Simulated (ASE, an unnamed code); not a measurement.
# Wall time against threads for fluorite-type SrCl2, displaced supercell (324 atoms)

The cell holds 324 atoms: 108 Sr and 216 Cl. Its edges and angles: a = 20.930 Å, b = 20.930 Å, c = 20.930 Å, α = 90.0°, β = 90.0°, γ = 90.0°. It derives from SrCl2 (fluorite-type), repeated 3×3×3. Fluorite-type SrCl2 (a = 6.977 Å), 3 x 3 x 3 conventional cells; every coordinate displaced by a Gaussian of 0.03 Å.

Calculated with the unnamed code: Kohn-Sham DFT, PBE, PAW (set soft_2), localised support functions (medium); Γ point, gaussian smearing of 0.025 eV. The same input ran on Arm Neoverse N1, host not shared.

| threads | wall time (s) |
| --- | --- |
| 4 | 628.6 |
| 8 | ? |
| 16 | 179.3 |
| 32 | 109.4 |
| 56 | 71.38 |

**Question.** Fit Amdahl's law to the rows given and interpolate to the withheld row.

**Working.**

Amdahl's form t = a + b/n is a line in u = 1/n, with a the part that threads don't shorten.

```
  u = 1/n  v = t (s)
     0.25     628.59
   0.0625      179.3
  0.03125      109.4
0.0178571      71.38
```

With n = 4: mean u = 0.0904018, mean v = 247.168, Σ(u − ū)² = 0.035012, Σ(u − ū)(v − v̄) = 83.670. Slope b = 83.670 / 0.035012 = 2389.8; intercept a = v̄ − b ū = 31.129.

At n = 8, t = a + b/n.

Prediction at 8: 329.8 s. The run gave 326.7 s, so the fit is high by 3.1 s (0.95 % of the value).

The fit puts 1.3 % of a one-thread run in the serial part. Among the rows given, the largest relative miss of the fit is at 56, by 2.4 s (3.4 %).

Limits: One timing a row.

[Logs are printed without paths, hosts, clocks, repeated set-up lines and the standing remarks that a program may print on its own settings, such as how far it seeks lower states.]

[Hosts, paths, dates, database ids (printed as entryN), source tags and the programs' standing remarks are cut or masked in the printed files.]
